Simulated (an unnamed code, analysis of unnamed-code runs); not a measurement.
**V_H in MgH2 (P4_2/mnm): configuration coordinates and capture (+1/0)**

How strongly does a change of charge at V_H couple to the lattice of MgH2 (P4_2/mnm)? We take a cell of 72 host atoms with 1 H taken out, with the states relaxed beforehand.

Main program and level: unnamed code; plane-wave PAW DFT, PBEsol; two charge states of a defect supercell on the line between their minima, with what follows for optical transitions and capture.

### 1. Set-up

The cell holds 71 atoms: 24 Mg and 47 H. Its edges and angles: a = 8.954 Å, b = 8.954 Å, c = 9.023 Å, α = 90.0°, β = 90.0°, γ = 90.0°. It derives from MgH2 (space group P4_2/mnm). Nearest the centre at fractional (0.402, 0.598, 0.500): Mg25 at 1.92 Å, Mg67 at 1.96 Å, Mg61 at 1.96 Å, H47 at 2.45 Å, H32 at 2.73 Å, H70 at 2.73 Å, H34 at 2.73 Å, H27 at 2.73 Å.

Known beforehand: the electronic dielectric constant, (4.16, 4.16, 4.21), and the static one, (11.89, 11.89, 8.50), from a response run on this crystal (DFPT, PBEsol) at that run's own cell.

The cell's shortest repeat is 9.0 Å.

Found beforehand by place-levels on the two relaxed states: the level (+1/0) lies 2.51 eV above the valence top of a gap of 3.47 eV (PBEsol).

### 2. Charge 0 at its own minimum

This point is the zero of the line: the relaxed structure of the state that holds the electron.

cc1.q0_M1.l0/input.yaml

```yaml
crystal:
  lattice:
    - [8.95437031, 0.0, 0.0]
    - [0.0, 8.95437031, 0.0]
    - [0.0, 0.0, 9.0232221]
  atoms:
    - { symbol: Mg, position: [0.24884051627, 0.2497547951, 0.16625595104] }
    - { symbol: Mg, position: [-0.00024034192, -0.00016083123, -0.00027960694] }
[... 3 atom lines left out ...]
    - { symbol: H, position: [0.09694519403, 0.40270876412, 0.16630941194] }
    - { symbol: Mg, position: [0.24916979826, 0.25152209988, 0.49972577543] }
[... 1 atom line left out ...]
    - { symbol: H, position: [0.34609483721, 0.34877517227, 0.33261699912] }
    - { symbol: H, position: [0.40126908149, 0.0983149962, 0.49970364349] }
[... 1 atom line left out ...]
    - { symbol: H, position: [0.09503450124, 0.40158232407, 0.49970612614] }
[... 2 atom lines left out ...]
    - { symbol: H, position: [0.34614554739, 0.34874567647, 0.66683234653] }
[... 2 atom lines left out ...]
    - { symbol: H, position: [0.09695214617, 0.40271528004, 0.83307837267] }
    - { symbol: Mg, position: [0.24985786173, 0.74975154788, 0.16640611083] }
[... 2 atom lines left out ...]
    - { symbol: H, position: [0.40188596828, 0.59767850453, 0.16547227257] }
[... 2 atom lines left out ...]
    - { symbol: Mg, position: [0.25015791721, 0.74949187929, 0.49970784782] }
    - { symbol: Mg, position: [-0.00099158227, 0.50021191551, 0.33296761147] }
    - { symbol: H, position: [0.34800264859, 0.8470590058, 0.33343384411] }
    - { symbol: H, position: [0.15253784724, 0.65165718796, 0.33342632112] }
    - { symbol: H, position: [0.09770694199, 0.90189883497, 0.49971014828] }
    - { symbol: Mg, position: [0.24984291691, 0.7497085195, 0.833019052] }
    - { symbol: Mg, position: [-0.00101062121, 0.50021973019, 0.6664257992] }
    - { symbol: H, position: [0.34795791491, 0.84707917215, 0.66599915834] }
    - { symbol: H, position: [0.40191585491, 0.59766633689, 0.83393819004] }
    - { symbol: H, position: [0.15256938978, 0.6516238767, 0.66596644874] }
[... 6 atom lines left out ...]
    - { symbol: H, position: [0.5974004575, 0.4021978732, 0.16623535676] }
    - { symbol: Mg, position: [0.74974838804, 0.2499326578, 0.49970157957] }
    - { symbol: Mg, position: [0.49943148305, 0.00063968295, 0.33298513365] }
[... 3 atom lines left out ...]
    - { symbol: H, position: [0.59540658351, 0.40425927222, 0.49969617949] }
[... 1 atom line left out ...]
    - { symbol: Mg, position: [0.49940458402, 0.0006306646, 0.66643195189] }
[... 3 atom lines left out ...]
    - { symbol: H, position: [0.59741254688, 0.4021707271, 0.83319916376] }
[... 5 atom lines left out ...]
    - { symbol: H, position: [0.59694188733, 0.90270333358, 0.16633616548] }
    - { symbol: Mg, position: [0.7480884428, 0.75044592773, 0.4997264699] }
    - { symbol: Mg, position: [0.49965387424, 0.49995527738, 0.33131695557] }
[... 1 atom line left out ...]
    - { symbol: H, position: [0.90134404845, 0.59838555265, 0.49970090435] }
    - { symbol: H, position: [0.65084984699, 0.65348289735, 0.33261907171] }
    - { symbol: H, position: [0.5980277785, 0.9045736353, 0.49971382141] }
    - { symbol: Mg, position: [0.74984860785, 0.75078717386, 0.83318354397] }
    - { symbol: Mg, position: [0.49970698875, 0.49990811577, 0.6681124649] }
[... 2 atom lines left out ...]
    - { symbol: H, position: [0.65084361607, 0.65348572933, 0.66683999776] }
    - { symbol: H, position: [0.59692452557, 0.9026943036, 0.83308420374] }
  host:
    repeats: [2, 2, 3]
    atoms:
      - { symbol: Mg, position: [0.5, 0.5, 0.5] }
      - { symbol: Mg, position: [0.0, 0.0, 0.0] }
      - { symbol: H, position: [0.69554375, 0.69554375, 0.0] }
      - { symbol: H, position: [0.80445625, 0.19554375, 0.5] }
      - { symbol: H, position: [0.30445625, 0.30445625, 0.0] }
      - { symbol: H, position: [0.19554375, 0.80445625, 0.5] }
basis:
  ecutwfc: 420
  xc_grid: 2
hamiltonian:
  xc: pbesol
kpoints:
  mp_grid: { grid: [1, 1, 1] }
magnetization:
  spin_polarized: true
  initial_magnetization: 1
  spin_locking: { lock_magnetization: hard }
scf:
  occupations: { method: fermi_dirac, width: 0.01 }
  max_iter: 60
output:
  forces: true
  charged_corrections:
    epsilon: [4.16, 4.16, 4.21]
    static_epsilon: [11.89, 11.89, 8.5]
    defect_position: [0.402228, 0.597772, 0.5]
  eigenvalues: true
checkpoint:
  read: "../q0_M1.relax_smeared.run"
  write: "../cc1.q0_M1.l0.run"
  compress: false
  write_wavefunctions: false
  write_every: 100000
```

Command:

```
$ dft run input.yaml --threads 4 --pin off --max-ram 7536MiB --backend cpu --events-out ev --progress --plain --runs-dir out
```

Numbers of over 12 decimals in the logs are rounded to 6 here.

Output:

```text
[... repeated set-up lines and file paths are left out, and long positions are rounded to six places ...]
Engine: dft, x86_64-unknown-linux-gnu
Pseudopotentials: kind: paw
Pseudopotential: Mg, paw, valence charge 10, recommended cutoff 420 eV (normal), Mg.paw
Pseudopotential: H, paw, valence charge 1, recommended cutoff 420 eV (normal), H.paw
Functional definition: PBEsol
  exchange = pbesol_x
  correlation = pbesol_c
Crystal: 71 atoms, lattice volume = 723.489 Å³
Basis set: ecut = 420 eV, 14111 PW (Γ), exchange–correlation on 120×120×128 points (8 copies of the dense FFT grid, shifted against one another)
Bands: 215, of which v1, the nominal top of the filled ones, is band 144 counted from 1 (143 counted from 0)
Symmetry: 1 space group operations
Space group: P1 (ITA 1), of the structure as read, at distance tolerance 9.0e-5 Å
Magnetic group: BNS 1.1 (UNI 1), of the structure as read, at distance tolerance 9.0e-5 Å
k-points: 1
Non-local potential: Mg, projectors of the file, l = 0: 3, l = 1: 2, l = 2: 1
Non-local potential: H, projectors of the file, l = 0: 2, l = 1: 1
PAW form: soft (Blöchl's): semilocal exchange-correlation on the pseudo side does not see the compensation charge
PAW frozen core: Mg, regenerated for the run's functional, and the local potential with it (the file was generated under x = pbe(κ = 0.804, μ = 0.219515), c = pbe(β = 0.066725))
PAW one-centre angular grid: Mg, 110 points (default); XC on 64 Gauss nodes
PAW one-centre angular grid: H, 110 points (default); XC on 64 Gauss nodes
Initial density: read from a saved state, or passed on in memory by an earlier SCF of this step, an earlier step, the calling program or the single point that the run made first
Starting moments: Σ|m| = 1 μB on 71 of 71 sites; this step starts from the density that it was given
Initial wavefunctions: those read from a saved state, or passed on in memory by an earlier step or the calling program
Functional: x = pbesol(κ = 0.804, μ = 0.123457), c = pbesol(β = 0.046)
SCF iter   1: F=—  HF=-46635.192929 eV  |F-HF|=—  |Δ(HF+E_count)|=         —  Δρ=3.41e-7 (↑3.41e-7 ↓3.40e-7)  dr2=3.02e-9  dr2_m=1.39e-11  M=1.000 μB ∫|m|=1.053 μB  β_m=0.30  ethr=3.33e-12  ⟨swp⟩=5.0  Hψ=1050  notcnv=0
preconditioner: auto → Resta (q_TF=auto, 2.339 Å⁻¹)  ε∞=2.9  [insulator: Δε(μ)=2.145 eV  Ē_g=9.831 eV  σ=0.010 eV  W_gap=1.00  n_scr=170 (ndim 8)  ℏωp=13.5 eV  f_vac=0.000  D(μ)=0.00/eV (n_scr^D=0)  ε∞_Penn≈2.9]
spin=Collinear: Resta preconditioning applied to the charge; magnetization (m = ρ↑ − ρ↓) channel mixes plain (no charge-response kernel on spin).
SCF iter   2: F=-46635.192929 eV  HF=-46635.192929 eV  |F-HF|=9.90e-10  |Δ(HF+E_count)|=  6.84e-10  Δρ=2.53e-7 (↑2.52e-7 ↓2.53e-7)  dr2=1.82e-9  dr2_m=7.49e-12  M=1.000 μB ∫|m|=1.053 μB  ethr=1.05e-12  ⟨swp⟩=2.0  Hψ=638  notcnv=0
SCF 1 converged in 2 iterations: F = -46635.192929 eV  dr2 = 1.82e-9
  greatest PAW one-centre occupation: 1.000 electrons in one spin orbital (limit 2), on the Mg atom at site 66 (counted from 0), in its partial waves of l = 0
SCF converged after 2 iterations
Magnetization: 1.0000 μB (144.0000 up, 143.0000 down)
Absolute magnetization: 1.0527 μB (∫|ρ↑−ρ↓|, with the PAW one-centre terms)
Spin contamination: 0.0021 ħ² per cell (⟨S²⟩ above its minimum at these occupations)
Per-site moments (μB) at R_I (Å): [(0.000907237, 0.795334), (0.000462837, 0.794507), (0.00192932, 0.797394), [... 68 left out ...]
Free energy (F): -46635.192929 eV
Harris-Foulkes:  -46635.192929 eV  (|F-HF|=9.90e-10)
Internal energy: -46635.192929 eV  (E = F + TS)
E sigma→0 (E₀):  -46635.192929 eV
Fermi energy:    4.793013 (↑ 5.319003, ↓ 3.461236) eV
--- Per-component energies (eV) ---
  E_band       = -8951.077007
  E_kinetic    = 2474.170275
  E_local      = -41248.456082  (includes V_loc(G=0)·N_el)
  E_nonlocal   = 2364.326837
  E_hartree    = 14783.005350
  E_xc         = -1113.063355
  E_vxc        = -1446.591406  (∫ρ·V_xc dr)
  E_paw        = -6766.333438  (= ΣΔE_a)
  E_vpaw       = -660.476517  (= ΣTr[D̂ρ^β])
  E_aug_tail   = -0.060841  (compensation charges beyond the density's cutoff)
  E_ewald      = -17130.194369
  E_core_change = 1.412694  (= ΣΔE_core)
  E_smearing   = -0.000000  (= −TS)
  E_closure    = 0.000000  (closes the sum)
  Σ components = -46635.192929   (vs F -46635.192929, Δ=0.00e0)
--- Forces (eV/Å), atoms counted from 1 ---
  atom   1  Mg    -0.00047962     0.00015471     0.00001936
  atom   2  Mg     0.00074815    -0.00087698    -0.00020882
  [... 12 atoms left out ...]
  atom  15  H     -0.00032354     0.00012509    -0.00035528
  [... 9 atoms left out ...]
  atom  25  Mg     0.00055968    -0.00107051     0.00000374
  [... 1 atom left out ...]
  atom  27  H     -0.00014770     0.00022478    -0.00039500
  [... 4 atoms left out ...]
  atom  32  H      0.00014507     0.00018337     0.00039738
  [... 1 atom left out ...]
  atom  34  H     -0.00035812     0.00002797     0.00031092
  [... 12 atoms left out ...]
  atom  47  H     -0.00098135     0.00063209    -0.00000102
  [... 13 atoms left out ...]
  atom  61  Mg    -0.00016951    -0.00004194    -0.00032572
  [... 2 atoms left out ...]
  atom  64  H     -0.00009662     0.00031974    -0.00029218
  [... 2 atoms left out ...]
  atom  67  Mg    -0.00078464     0.00062028     0.00040579
  [... 2 atoms left out ...]
  atom  70  H      0.00039358     0.00038158    -0.00027727
  [... 1 atom left out ...]
  max |Σ_I F_I| component: 2.00e-5 eV/Å
--- Band table (eV) ---
  k-point 0 ↑: bands = ["-71.3910", "-71.3573", "-71.3563", "-71.2977", [... 207 left out ...] "13.6680", "13.6699", "13.7264", "13.7368"]
  k-point 0 ↓: bands = ["-71.3726", "-71.3391", "-71.3381", "-71.2947", [... 207 left out ...] "13.6881", "13.7288", "13.7604", "13.7918"]
```

Wall time 3.4 s (4 threads of Intel Xeon Platinum 8488C (Sapphire Rapids), shared host); peak memory 1.1 GiB; 12 s of CPU time.

### 3. Points between and beyond the minima

The two minima differ in many coordinates; the straight line between them reduces these to one, along which both energy curves can be drawn. Points beyond both ends test how harmonic the wells are.

Structures on the straight line R(λ) = R₀ + λ (R₁ − R₀), with the centre of mass held: λ = 0 is the minimum of charge 0, λ = 1 that of charge +1. Each run starts from a saved state.

One of them, charge +1, at λ = -0.4:

cc1.qp1.lm0.4/input.yaml differs from cc1.q0_M1.l0/input.yaml in the positions (at λ = -0.4) and in:

```yaml
total_charge: 1
output:
  forces: true
  charged_corrections:
    epsilon: [4.16, 4.16, 4.21]
    static_epsilon: [11.89, 11.89, 8.5]
    defect_position: [0.402228, 0.597772, 0.5]
checkpoint:
  read: "../qp1.relax_smeared.run"
  write: "../cc1.qp1.lm0.4.run"
  compress: false
  write_wavefunctions: false
  write_every: 100000
```

Left out against it: magnetization.

Output:

```text
[...]
Warning: checkpoint.read: the run can stay near the saved state's solution: 71 site(s) moved relative to the saved geometry (max |Δs| = 3.205e-2 fractional); [...]
[...]
Crystal: 71 atoms, lattice volume = 723.489 Å³
Basis set: ecut = 420 eV, 14111 PW (Γ), exchange–correlation on 120×120×128 points (8 copies of the dense FFT grid, shifted against one another)
[...]
E_corr1          = +0.544828  (monopole, q²α_M/2ε̄L, of the cell on which ε is isotropic)
  F Makov-Payne    = n/a  (the rows are of the electrons' constant alone; dft place-levels tells what screens the charge)
  no potential alignment in this run, which stands beside a crystal: run the host's input off dft write-host-input, and read the two finished runs by dft place-levels (neither reads a slab, a wire or a sheet, whose cell leaves a vacuum)
--- Band table (eV) ---
[...]
[key lines of the parts left out:]
SCF converged after 7 iterations
Free energy (F): -46638.498166 eV
Fermi energy:    2.545939 eV
```

It took 3 s on 4 threads; peak memory 0.79 GiB.

One of them, charge 0, moment 1, at λ = -0.4:

The input cc1.q0_M1.lm0.4/input.yaml has the atoms of cc1.qp1.lm0.4/input.yaml; these sections differ:

```yaml
magnetization:
  spin_polarized: true
  initial_magnetization: 1
  spin_locking: { lock_magnetization: hard }
checkpoint:
  read: "../q0_M1.relax_smeared.run"
  write: "../cc1.q0_M1.lm0.4.run"
  compress: false
  write_wavefunctions: false
  write_every: 100000
```

Left out against it: total_charge.

Output:

```text
[...]
Crystal: 71 atoms, lattice volume = 723.489 Å³
Basis set: ecut = 420 eV, 14111 PW (Γ), exchange–correlation on 120×120×128 points (8 copies of the dense FFT grid, shifted against one another)
Bands: 215, of which v1, the nominal top of the filled ones, is band 144 counted from 1 (143 counted from 0)
Symmetry: 1 space group operations
[...]
[... 13 atoms left out ...]
  atom  61  Mg     0.26744162    -0.26765013    -0.48532049
  [... 2 atoms left out ...]
  atom  64  H     -0.15447423    -0.07413328     0.09938386
  [... 2 atoms left out ...]
  atom  67  Mg     0.26558421    -0.26583278     0.48501685
  [... 2 atoms left out ...]
  atom  70  H     -0.15309850    -0.07392755    -0.10014820
  [... 1 atom left out ...]
  max |Σ_I F_I| component: 7.01e-6 eV/Å
--- Band table (eV) ---
[...]
[key lines of the parts left out:]
SCF converged after 7 iterations
Magnetization: 1.0000 μB (144.0000 up, 143.0000 down)
Free energy (F): -46635.067401 eV
Fermi energy:    4.264174 (↑ 5.030600, ↓ 3.234907) eV
```

Wall time 8 s (4 threads); peak memory 1.2 GiB.

Energies over each state's lowest point (eV):

| λ | Q (amu½ Å) | charge +1 | charge 0, moment 1 |
| --- | --- | --- | --- |
| -0.4 | -1.018 | 1.3857 | 0.1255 |
| 0 | 0.000 | 0.6974 | 0.0000 |
| 0.5 | 1.273 | 0.1716 | 0.1659 |
| 1 | 2.546 | 0.0000 | 0.6047 |
| 1.4 | 3.564 | 0.1069 | 1.1068 |

The 10 points took 49 s together, 4.1 s each at the median.

On a common scale the upper curve is charge +1 with an electron at the conduction bottom, so its minimum is set 0.97 eV (gap less level) over that of charge 0.

### 4. Configuration-coordinate diagram

Each curve is fitted by a parabola E = ½ Ω² Q² through its own minimum; ħΩ is the phonon energy of the one effective mode and S = relaxation energy / ħΩ its Huang–Rhys factor.

ΔQ = 2.546 amu½ Å, ΔR = 0.665 Å, so the mode's mass is 14.7 amu. Point groups read at 0.1 Å tolerance: mm2 (lower state), mm2 (upper state).

| state | ħΩ (meV) | relaxation energy (eV) | S | largest miss of the parabola (meV) |
| --- | --- | --- | --- | --- |
| charge +1 | 30.2 | 0.697 | 23.13 | 7.2 |
| charge 0, moment 1 | 27.2 | 0.605 | 22.20 | 33.5 |

The fit is rough: for the lower state it misses by up to 33 meV, the two points next to the minimum give ħΩ = 30 meV, and relaxation energy and ΔQ alone give 28 meV.

Move from the lower to the upper state's minimum by atom:

| atom | x (Å) | y (Å) | z (Å) | size |
| --- | --- | --- | --- | --- |
| Mg25 | -0.212 | 0.212 | 0.000 | 0.300 |
| Mg61 | 0.162 | -0.162 | -0.131 | 0.264 |
| Mg67 | 0.160 | -0.161 | 0.131 | 0.262 |
| H29 | -0.122 | 0.119 | 0.000 | 0.170 |
| H41 | 0.046 | -0.048 | -0.123 | 0.140 |
| H53 | 0.047 | -0.047 | 0.121 | 0.138 |
| H34 | 0.051 | -0.032 | -0.066 | 0.089 |
| H27 | 0.031 | -0.049 | 0.066 | 0.088 |
| H28 | 0.049 | -0.031 | 0.065 | 0.087 |
| H32 | 0.030 | -0.048 | -0.065 | 0.086 |
| H44 | -0.067 | 0.047 | 0.002 | 0.082 |
| Mg14 | -0.056 | 0.055 | 0.025 | 0.082 |

### 5. Vertical changes of charge, corrected

In an optical transition the ions can't follow, so only the electrons screen the change of charge; place-levels corrects the end points with that in mind.

cc1.vertical.yaml

```yaml
host:
  run: host.point.run
  levels_from: { run: edges.point.run }
states: [qp1.point.run, q0_M1.point.run]
geometry_from:
  qp1.point.run: qp1.relax_smeared.run
  q0_M1.point.run: q0_M1.relax_smeared.run
  host.point.run: host.relax.run
  cc1.qp1.l1.run: qp1.relax_smeared.run
  cc1.q0_M1.l0.run: q0_M1.relax_smeared.run
chemical_potentials:
  H:
    energy: -15.609288
    dataset: "<sha256 of the dataset>"
epsilon: [4.16, 4.16, 4.21]
static_epsilon: [11.89, 11.89, 8.5]
vertical:
  - { from: cc1.qp1.l1.run, to: cc1.q0_M1.l1.run, alignment: { sites: { defect_position: [0.402228, 0.597772, 0.5] } } }
  - { from: cc1.q0_M1.l0.run, to: cc1.qp1.l0.run, alignment: { sites: { defect_position: [0.402228, 0.597772, 0.5] } } }
```

Command:

```
$ dft place-levels cc1.vertical.yaml -- --threads 4 --pin off --max-ram 7536MiB
```

Output:

```text
[...]
(+1/0) 2.506 eV above the valence edge, 0.967 eV under the conduction edge
formation energy of charge +1: -1.151 eV with the Fermi level at the valence edge
formation energy of charge 0: +1.356 eV with the Fermi level at the valence edge
vertical +1 to 0: -0.066 eV against the conduction edge, +3.408 eV against the valence edge
  from vertical[0].from (cc1.qp1.l1.run) to vertical[0].to (cc1.q0_M1.l1.run): correction +0.115 eV (with +0.001 eV of the moments' energy among images, +0.000 omitted), at epsilon [4.16, 4.16, 4.21], the first's at [11.89, 11.89, 8.5]; [...]
  one-particle level at charge +1: +2.972 eV over the valence edge, correction -0.371 eV
  of that level: its mesh has one k-point along a cell vector, or a list of points, so that it can be tenths of an eV off: output.eigenstates.nscf_kmesh removes part of the error, and two divisions an axis in kpoints.mp_grid remove most of it
  one-particle level at charge 0: +4.003 eV over the valence edge, correction +0.600 eV
[...]
charge 0: +0.000 eV for its dipole among its images, +0.000 omitted
  of states[0] (qp1.point.run): how wide its charge is, is not read beside other atoms or cores, and a band state would take no correction. [...]
  of states[1] (q0_M1.point.run): its only k-point is the zone centre, where a defect's energies can be off by tenths of an eV or more: see "From the zone centre to a mesh" in the quickstart; stability_check_not_made
  of vertical[0].from (cc1.qp1.l1.run): its only k-point is the zone centre, where a defect's energies can be off by tenths of an eV or more: see "From the zone centre to a mesh" in the quickstart; [...]
  of vertical[0].to (cc1.q0_M1.l1.run): its only k-point is the zone centre, where a defect's energies can be off by tenths of an eV or more: see "From the zone centre to a mesh" in the quickstart
  of vertical[1].from (cc1.q0_M1.l0.run): its only k-point is the zone centre, where a defect's energies can be off by tenths of an eV or more: see "From the zone centre to a mesh" in the quickstart; stability_check_not_made
  of vertical[1].to (cc1.qp1.l0.run): its only k-point is the zone centre, where a defect's energies can be off by tenths of an eV or more: see "From the zone centre to a mesh" in the quickstart
```

It took 0.43 s on 4 threads.

Vertical changes of charge, corrected (eV). The first two columns give the cost with the electron taken from or given to that edge; the vertical level is the first column, with its sign turned where an electron leaves. One-particle levels count from the valence top, with their correction in brackets; a star marks one that the program finds not clear of the host's bands.

| charges | cost, electron at the valence top | cost, electron at the conduction bottom | correction | one-particle level, first charge | second charge |
| --- | --- | --- | --- | --- | --- |
| +1 to 0 | 3.41 | -0.07 | 0.11 | 2.97 (-0.37) | 4.00 (+0.60) * |
| 0 to +1 | -1.50 | 1.97 | 0.49 | 2.26 (+0.01) | 0.94 (-0.99) |

[end of part 1 of 2]

[Logs are printed without paths, hosts, clocks, repeated set-up lines and the standing remarks that a program may print on its own settings, such as how far it seeks lower states.]

[Hosts, paths, dates, database ids (printed as entryN), source tags and the programs' standing remarks are cut or masked in the printed files.]

[For some hosts the program warned that the k-mesh of the response run may be too coarse for force constants and the static dielectric constant; such warnings are not shown here.]
